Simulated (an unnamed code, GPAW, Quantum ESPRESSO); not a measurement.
# Bands by layer and vacuum level of monolayer T-NiS2, part 5 of 8

Aim: the bands that angle-resolved photoemission would see on monolayer T-NiS2, and the vacuum level.

unnamed code, Quantum ESPRESSO 7.5 and GPAW 26.7.0; DFT, PBEsol, plane-wave PAW, default files, scalar-relativistic (the session's first sound run).

So far, gap on the k-mesh (eV): step 3 (relaxing the atoms, PBEsol) 0.763; step 4 (layer-resolved bands, DOS and potential, PBEsol) 0.479; step 5 (the same cell in Quantum ESPRESSO) 0.483.

### 8. Quantum ESPRESSO: bands

Level of this step: DFT, PBEsol, plane waves, ultrasoft GBRV pseudopotentials, scalar-relativistic (Quantum ESPRESSO).

The bands are solved at chosen points on the fixed potential, and their plane-wave coefficients give each state's share by layer.

Input file bands.in:

```
&control
  calculation = 'bands'
  prefix = 'pes'
  outdir = './tmp'
  pseudo_dir = './pp'
  verbosity = 'high'
/
&system
  ibrav = 0
  nat = 3
  ntyp = 2
  ecutwfc = 40.0
  ecutrho = 200.0
  occupations = 'smearing'
  nbnd = 24
  smearing = 'fd'
  degauss = 0.00147
  nspin = 2
  starting_magnetization(2) = 0.056
/
&electrons
  conv_thr = 1.8e-08
  mixing_beta = 0.3
  electron_maxstep = 120
  mixing_mode = 'local-TF'
  diago_full_acc = .true.
/
ATOMIC_SPECIES
S 32.0600 s_pbesol_v1.4.uspp.F.UPF
Ni 58.6934 ni_pbesol_v1.4.uspp.F.UPF
CELL_PARAMETERS angstrom
 3.282182835 0.000000000 -0.000000000
 -1.641091417 2.842453715 -0.000000000
 -0.000000000 -0.000000000 17.360152070
ATOMIC_POSITIONS crystal
S -0.000000000 0.000000000 0.566878279
Ni 0.666666667 0.333333333 0.500000000
S 0.333333333 0.666666667 0.433121721
K_POINTS crystal
48
 0.33333333 0.33333333 0.00000000 1
 0.31666667 0.31666667 0.00000000 1
 0.30000000 0.30000000 0.00000000 1
 0.28333333 0.28333333 0.00000000 1
 0.26666667 0.26666667 0.00000000 1
 0.25000000 0.25000000 0.00000000 1
 ! [... 40 more points ...]
 0.36666667 0.26666667 0.00000000 1
 0.35000000 0.30000000 0.00000000 1
```

Run with:

```sh
> OMP_NUM_THREADS=1 mpirun -n 4 pw.x -nk 4 -in bands.in > bands.out
```

The log of the run:

```text
[banner, memory and clock lines left out]
Program PWSCF v.7.5 starts

          URL

     Atomic positions and unit cell read from directory:
     ./tmp/pes.save/

     Message from routine setup:
     using ibrav=0 with symmetry is DISCOURAGED, use correct ibrav instead

     G-vector sticks info

     bravais-lattice index     =            0
     lattice parameter (alat)  =       6.2024  a.u.
     unit-cell volume          =    1092.9651 (a.u.)^3
     number of atoms/cell      =            3
     number of atomic types    =            2
     number of electrons       =        30.00
     number of Kohn-Sham states=           24
     kinetic-energy cutoff     =      40.0000  Ry
     charge density cutoff     =     200.0000  Ry
     Exchange-correlation= SLA  PW   PSX  PSC
                           (   1   4  10   8   0   0   0)

     celldm(1)=   6.202427  celldm(2)=   0.000000  celldm(3)=   0.000000
     celldm(4)=   0.000000  celldm(5)=   0.000000  celldm(6)=   0.000000

     crystal axes: (cart. coord. in units of alat)
               a(1) = (   1.000000   0.000000  -0.000000 )
               a(2) = (  -0.500000   0.866025  -0.000000 )
               a(3) = (  -0.000000  -0.000000   5.289209 )

     reciprocal axes: (cart. coord. in units 2 pi/alat)
               b(1) = (  1.000000  0.577350  0.000000 )
               b(2) = (  0.000000  1.154701  0.000000 )
               b(3) = (  0.000000  0.000000  0.189064 )

     PseudoPot. # 1 for S  read from file:
     ./pp/s_pbesol_v1.4.uspp.F.UPF
     Pseudo is Ultrasoft + core correction, Zval =  6.0
     Generated by new atomic code, or converted to UPF format
     Using radial grid of  907 points,  6 beta functions with:
                l(1) =   0
                l(2) =   0
                l(3) =   1
                l(4) =   1
                l(5) =   2
                l(6) =   2
     Q(r) pseudized with  8 coefficients,  rinner =    1.300   1.300   1.300
                                                       1.300   1.300

     PseudoPot. # 2 for Ni read from file:
     ./pp/ni_pbesol_v1.4.uspp.F.UPF
     Pseudo is Ultrasoft + core correction, Zval = 18.0
     Generated by new atomic code, or converted to UPF format
     Using radial grid of  865 points,  6 beta functions with:
                l(1) =   0
                l(2) =   0
                l(3) =   1
                l(4) =   1
                l(5) =   2
                l(6) =   2
     Q(r) pseudized with 10 coefficients,  rinner =    0.980   0.980   0.980
                                                       0.980   0.980

     atomic species   valence    mass     pseudopotential
     S                 6.00    32.06000     S ( 1.00)
     Ni               18.00    58.69340     Ni( 1.00)

     Starting magnetic structure
     atomic species   magnetization
     S               0.000
     Ni              0.056

     12 Sym. Ops., with inversion, found ( 6 have fractional translation)

                                    s                        frac. trans.

      isym =  1     identity

 cryst.   s( 1) = (     1          0          0      )
                  (     0          1          0      )
                  (     0          0          1      )

 cart.    s( 1) = (  1.0000000  0.0000000  0.0000000 )
                  (  0.0000000  1.0000000  0.0000000 )
                  (  0.0000000  0.0000000  1.0000000 )

      isym =  2     180 deg rotation - cart. axis [1,0,0]

 cryst.   s( 2) = (     1          0          0      )    f =( -0.3333333 )
                  (    -1         -1          0      )       (  0.3333333 )
                  (     0          0         -1      )       (  0.0000000 )

 cart.    s( 2) = (  1.0000000 -0.0000000  0.0000000 )    f =( -0.5000000 )
                  (  0.0000000 -1.0000000  0.0000000 )       (  0.2886751 )
                  (  0.0000000  0.0000000 -1.0000000 )       (  0.0000000 )

      isym =  3     120 deg rotation - cryst. axis [0,0,1]

 cryst.   s( 3) = (     0          1          0      )
                  (    -1         -1          0      )
                  (     0          0          1      )

 cart.    s( 3) = ( -0.5000000 -0.8660254  0.0000000 )
                  (  0.8660254 -0.5000000  0.0000000 )
                  (  0.0000000  0.0000000  1.0000000 )

      isym =  4     120 deg rotation - cryst. axis [0,0,-1]

 cryst.   s( 4) = (    -1         -1          0      )
                  (     1          0          0      )
                  (     0          0          1      )

 cart.    s( 4) = ( -0.5000000  0.8660254  0.0000000 )
                  ( -0.8660254 -0.5000000  0.0000000 )
                  (  0.0000000  0.0000000  1.0000000 )

      isym =  5     180 deg rotation - cryst. axis [0,1,0]

 cryst.   s( 5) = (    -1         -1          0      )    f =( -0.3333333 )
                  (     0          1          0      )       (  0.3333333 )
                  (     0          0         -1      )       (  0.0000000 )

 cart.    s( 5) = ( -0.5000000 -0.8660254  0.0000000 )    f =( -0.5000000 )
                  ( -0.8660254  0.5000000  0.0000000 )       (  0.2886751 )
                  (  0.0000000  0.0000000 -1.0000000 )       (  0.0000000 )

      isym =  6     180 deg rotation - cryst. axis [1,1,0]

 cryst.   s( 6) = (     0          1          0      )    f =( -0.3333333 )
                  (     1          0          0      )       (  0.3333333 )
                  (     0          0         -1      )       (  0.0000000 )

 cart.    s( 6) = ( -0.5000000  0.8660254  0.0000000 )    f =( -0.5000000 )
                  (  0.8660254  0.5000000  0.0000000 )       (  0.2886751 )
                  (  0.0000000  0.0000000 -1.0000000 )       (  0.0000000 )

      isym =  7     inversion

 cryst.   s( 7) = (    -1          0          0      )    f =( -0.3333333 )
                  (     0         -1          0      )       (  0.3333333 )
                  (     0          0         -1      )       (  0.0000000 )

 cart.    s( 7) = ( -1.0000000 -0.0000000  0.0000000 )    f =( -0.5000000 )
                  (  0.0000000 -1.0000000  0.0000000 )       (  0.2886751 )
                  (  0.0000000  0.0000000 -1.0000000 )       (  0.0000000 )

      isym =  8     inv. 180 deg rotation - cart. axis [1,0,0]

 cryst.   s( 8) = (    -1          0          0      )
                  (     1          1          0      )
                  (     0          0          1      )

 cart.    s( 8) = ( -1.0000000  0.0000000  0.0000000 )
                  (  0.0000000  1.0000000  0.0000000 )
                  (  0.0000000  0.0000000  1.0000000 )

      isym =  9     inv. 120 deg rotation - cryst. axis [0,0,1]

 cryst.   s( 9) = (     0         -1          0      )    f =( -0.3333333 )
[...]
k(    9) = (   0.2000000   0.3464102   0.0000000), wk =   0.0208333
        k(   10) = (   0.1833333   0.3175426   0.0000000), wk =   0.0208333
        k(   11) = (   0.1666667   0.2886751   0.0000000), wk =   0.0208333
        k(   12) = (   0.1500000   0.2598076   0.0000000), wk =   0.0208333
        k(   13) = (   0.1333333   0.2309401   0.0000000), wk =   0.0208333
        k(   14) = (   0.1166667   0.2020726   0.0000000), wk =   0.0208333
        k(   15) = (   0.1000000   0.1732051   0.0000000), wk =   0.0208333
        k(   16) = (   0.0833333   0.1443376   0.0000000), wk =   0.0208333
[...]
cryst. coord.
[...]
k(   41) = (   0.4666667   0.0666667   0.0000000), wk =   0.0208333
        k(   42) = (   0.4500000   0.1000000   0.0000000), wk =   0.0208333
        k(   43) = (   0.4333333   0.1333333   0.0000000), wk =   0.0208333
        k(   44) = (   0.4166667   0.1666667   0.0000000), wk =   0.0208333
        k(   45) = (   0.4000000   0.2000000   0.0000000), wk =   0.0208333
        k(   46) = (   0.3833333   0.2333333   0.0000000), wk =   0.0208333
        k(   47) = (   0.3666667   0.2666667   0.0000000), wk =   0.0208333
        k(   48) = (   0.3500000   0.3000000   0.0000000), wk =   0.0208333

     Dense  grid:    52071 G-vectors     FFT dimensions: (  27,  27, 150)

     Smooth grid:    37405 G-vectors     FFT dimensions: (  27,  27, 135)

     Check: negative core charge=   -0.000004
     Generating pointlists ...
     new r_m :   0.2793 (alat units)  1.7324 (a.u.) for type    1
     new r_m :   0.2793 (alat units)  1.7324 (a.u.) for type    2

     The potential is recalculated from file :
     ./tmp/pes.save/charge-density

     negative rho (up, down):  5.472E-04 5.473E-04
     Starting wfcs are   21 randomized atomic wfcs +    3 random wfcs

     Band Structure Calculation
     Davidson diagonalization with overlap

     Computing kpt #:     1  of    24 on this pool

     Computing kpt #:     2  of    24 on this pool

     Computing kpt #:     3  of    24 on this pool

     Computing kpt #:     4  of    24 on this pool
     c_bands:  1 eigenvalues not converged

     Computing kpt #:     5  of    24 on this pool

     Computing kpt #:     6  of    24 on this pool

     Computing kpt #:     7  of    24 on this pool

     Computing kpt #:     8  of    24 on this pool

     Computing kpt #:     9  of    24 on this pool

     Computing kpt #:    10  of    24 on this pool

     Computing kpt #:    11  of    24 on this pool

     Computing kpt #:    12  of    24 on this pool

     Computing kpt #:    13  of    24 on this pool

     Computing kpt #:    14  of    24 on this pool

     Computing kpt #:    15  of    24 on this pool

     Computing kpt #:    16  of    24 on this pool

     Computing kpt #:    17  of    24 on this pool

     Computing kpt #:    18  of    24 on this pool

     Computing kpt #:    19  of    24 on this pool

     Computing kpt #:    20  of    24 on this pool

     Computing kpt #:    21  of    24 on this pool

     Computing kpt #:    22  of    24 on this pool

     Computing kpt #:    23  of    24 on this pool

     Computing kpt #:    24  of    24 on this pool

     ethr =  6.00E-11,  avg # of iterations = 63.2

     End of band structure calculation

 ------ SPIN UP ------------

          k = 0.3333 0.5774 0.0000 (  4674 PWs)   bands (ev):

  -105.2571 -65.8070 -65.8070 -65.7544 -13.7195 -13.7195  -7.1121  -6.7711
    -6.7711  -4.6388  -4.6388  -4.5066  -3.7575  -2.8602  -2.8602  -0.5012
    -0.5012   5.6002   7.3159   7.3159   8.4267   8.7224   9.0026   9.0026

          k = 0.3167 0.5485 0.0000 (  4658 PWs)   bands (ev):

  -105.2570 -65.8073 -65.8066 -65.7543 -13.7925 -13.6632  -7.1518  -6.8054
    -6.6606  -4.7303  -4.6565  -4.3999  -3.7478  -2.9177  -2.8007  -0.5967
    -0.3912   5.6052   7.0600   7.5165   8.4726   8.5686   8.9239   9.0027

          k = 0.3000 0.5196 0.0000 (  4664 PWs)   bands (ev):

  -105.2571 -65.8075 -65.8062 -65.7544 -13.8955 -13.6127  -7.1872  -6.8350
    -6.4879  -4.8510  -4.6995  -4.2411  -3.7176  -2.9862  -2.7230  -0.6798
    -0.2714   5.6253   6.7412   7.7370   8.3477   8.4588   8.5711   9.0569

          k = 0.2833 0.4907 0.0000 (  4656 PWs)   bands (ev):

  -105.2571 -65.8077 -65.8058 -65.7544 -14.0280 -13.5703  -7.1719  -6.8591
    -6.3050  -4.9493  -4.7685  -4.0738  -3.6678  -3.0585  -2.6268  -0.7451
    -0.1559   5.6602   6.4269   7.9233   8.1127   8.2019   8.3014   9.0172

          k = 0.2667 0.4619 0.0000 (  4648 PWs)   bands (ev):

  -105.2571 -65.8077 -65.8054 -65.7544 -14.1867 -13.5379  -7.0994  -6.8763
    -6.1285  -5.0167  -4.8613  -3.9013  -3.6060  -3.1225  -2.5143  -0.7888
    -0.0579   5.7021   6.1443   7.6484   7.8830   8.0857   8.3362   8.6174

          k = 0.2500 0.4330 0.0000 (  4668 PWs)   bands (ev):

  -105.2571 -65.8077 -65.8051 -65.7545 -14.3668 -13.5173  -6.9731  -6.8849
[...]
k = 0.2333 0.4041 0.0000 (  4674 PWs)   bands (ev):

[...]
k = 0.2167 0.3753 0.0000 (  4668 PWs)   bands (ev):

[...]
k = 0.2000 0.3464 0.0000 (  4678 PWs)   bands (ev):

[...]
k = 0.1833 0.3175 0.0000 (  4676 PWs)   bands (ev):

[...]
k = 0.1667 0.2887 0.0000 (  4662 PWs)   bands (ev):

[...]
k = 0.1500 0.2598 0.0000 (  4670 PWs)   bands (ev):

[...]
k = 0.1333 0.2309 0.0000 (  4680 PWs)   bands (ev):

[...]
k = 0.1167 0.2021 0.0000 (  4655 PWs)   bands (ev):

[...]
k = 0.1000 0.1732 0.0000 (  4659 PWs)   bands (ev):

[...]
k = 0.0833 0.1443 0.0000 (  4667 PWs)   bands (ev):

[...]
------ SPIN DOWN ----------

[...]
k = 0.4667 0.3464 0.0000 (  4694 PWs)   bands (ev):

[...]
k = 0.4500 0.3753 0.0000 (  4694 PWs)   bands (ev):

[...]
k = 0.4333 0.4041 0.0000 (  4672 PWs)   bands (ev):

[...]
k = 0.4167 0.4330 0.0000 (  4668 PWs)   bands (ev):

[...]
k = 0.4000 0.4619 0.0000 (  4668 PWs)   bands (ev):

[...]
k = 0.3833 0.4907 0.0000 (  4646 PWs)   bands (ev):

[...]
-6.2376  -5.0189  -4.6709  -4.1286  -3.7022  -2.9629  -2.7850  -0.6121
    -0.2043   5.4944   6.9873   7.1367   7.6091   8.3058   9.0561   9.0901

          k = 0.3667 0.5196 0.0000 (  4648 PWs)   bands (ev):

  -105.2568 -65.8074 -65.8059 -65.7541 -13.8394 -13.6546  -7.3249  -6.6887
    -6.5015  -4.8826  -4.6549  -4.2623  -3.7290  -2.9344  -2.7919  -0.6273
    -0.2983   5.5779   7.0364   7.3034   8.0486   8.5514   8.9952   9.1546

          k = 0.3500 0.5485 0.0000 (  4656 PWs)   bands (ev):

  -105.2568 -65.8071 -65.8064 -65.7541 -13.7791 -13.6749  -7.1822  -6.7320
    -6.7043  -4.7418  -4.6408  -4.4049  -3.7493  -2.9028  -2.8175  -0.5853
    -0.3994   5.5995   7.1505   7.3967   8.4870   8.5082   8.9487   9.1065

     XML data file, pseudopotentials, collected wavefunctions

```

A(k,E), total, spin up over k along the path and E. Zero: valence-band maximum.

Values in eV⁻¹, 12 rows by 16 columns, each cell a mean:
```
0.01 0.01 0.01 0.15 1.17 1.54 1.84 1.65 1.38 0.87 0.69 0.70 0.68 0.61 0.03 0.01
0.02 0.02 0.02 0.04 0.10 0.26 0.48 0.37 0.16 0.08 0.07 0.12 0.14 0.07 0.02 0.02
0.04 0.04 0.05 0.05 0.08 0.12 0.18 0.15 0.10 0.08 0.08 0.08 0.09 0.07 0.04 0.04
0.13 0.21 0.26 0.20 0.40 1.04 1.44 1.27 0.79 0.70 0.71 0.80 0.86 0.51 0.20 0.13
1.39 1.24 1.23 1.44 1.32 0.76 0.44 0.57 0.93 0.87 0.92 0.85 0.78 1.13 1.38 1.40
0.31 0.42 0.67 0.95 1.47 1.91 1.72 1.83 1.83 1.27 0.38 0.19 0.15 0.17 0.25 0.30
1.47 1.38 1.45 1.67 1.36 1.22 1.41 1.32 1.20 1.55 1.98 1.38 0.86 1.20 1.45 1.48
1.50 1.85 1.55 1.00 1.11 1.41 1.49 1.46 1.29 1.26 1.58 2.49 3.12 2.42 1.82 1.49
1.96 1.65 1.56 1.56 1.31 0.62 0.46 0.51 0.92 1.21 1.12 1.20 1.17 1.55 1.67 1.97
0.70 1.07 1.50 1.84 1.92 1.81 1.68 1.73 1.90 1.86 1.77 1.43 1.36 1.27 1.28 0.73
1.83 1.48 1.12 0.71 0.50 0.59 0.71 0.66 0.51 0.66 0.85 0.62 0.38 0.49 1.00 1.78
0.15 0.14 0.10 0.08 0.07 0.07 0.07 0.07 0.07 0.08 0.12 0.46 0.71 0.67 0.38 0.16
```
Columns: k along the path (Å⁻¹) from 0 to 3.02; rows upwards: E (eV) from -7.47 to 5.93.

Peaks of A(k,E) at the labelled points: for each region the eleven nearest the zero at most, each over 6 % of that point's highest, and the highest may be left out; weight and spread sum the levels within three half widths or 0.3 eV, so near peaks share levels. Peaks of the spectral function, the first 40 of 61 rows:

```tsv
point	weight on	E (eV)	A (1/eV)	weight near the peak	rms spread of levels (eV)
K	total	-5.49	7.317	6	0.161
K	total	-3.31	9.092	6	0.062
K	total	-2.47	4.072	2	0
K	total	-1.57	6.712	4	0
K	total	0.79	6.456	4	0
K	top	-5.49	0.486	0.378	0.155
K	top	-3.33	1.222	0.813	0.058
K	top	-1.57	0.676	0.408	0
K	top	0.79	1.02	0.636	0
K	middle	-5.49	1.885	1.461	0.154
K	middle	-3.35	3.168	1.917	0.029
K	middle	-2.47	2.351	1.27	0
K	middle	-1.57	3.589	2.16	0
K	middle	0.79	1.653	1.013	0
Γ	total	-5.43	3.716	2	0
Γ	total	-4.73	6.691	4	0
Γ	total	-2.73	6.619	4	0
Γ	total	-1.49	3.849	4	0.297
Γ	total	-0.91	3.947	4	0.297
Γ	total	-0.01	6.693	4	0
Γ	total	1.95	6.518	4	0
Γ	total	4.97	4.522	4	0.15
Γ	total	5.19	4.659	4	0.15
Γ	top	-5.43	0.614	0.379	0
Γ	top	-4.75	0.143	0.057	0
Γ	top	-1.49	0.55	0.742	0.289
Γ	top	-0.91	0.793	0.742	0.289
Γ	top	-0.01	0.465	0.26	0
Γ	top	1.95	0.526	0.319	0
Γ	top	5.19	1.19	1.011	0.149
Γ	middle	-5.41	1.485	0.742	0
Γ	middle	-4.71	3.789	2.296	0
Γ	middle	-2.73	4.871	3.007	0
Γ	middle	-1.49	1.291	1.173	0.294
Γ	middle	-0.91	1.036	1.173	0.294
Γ	middle	-0.01	0.878	0.487	0
Γ	middle	1.95	1.259	0.771	0
Γ	middle	5.23	0.382	0.222	0.084
M	total	-6.73	3.3	2	0
M	total	-5.07	3.596	2	0
```

Levels are drawn here with a half width of 0.2 eV, so heights of A(k,E) don't compare between steps with other widths.

(Part 5 of 8 ends here.)

[Logs are printed without paths, hosts, clocks, repeated set-up lines and the standing remarks that a program may print on its own settings, such as how far it seeks lower states.]

[Hosts, paths, dates, database ids (printed as entryN), source tags and the programs' standing remarks are cut or masked in the printed files.]

[Maps of the electrostatic potential energy from the unnamed code leave out the sawtooth potential of an applied field or a dipole correction, so their vacuum need not be flat; work functions include it.]
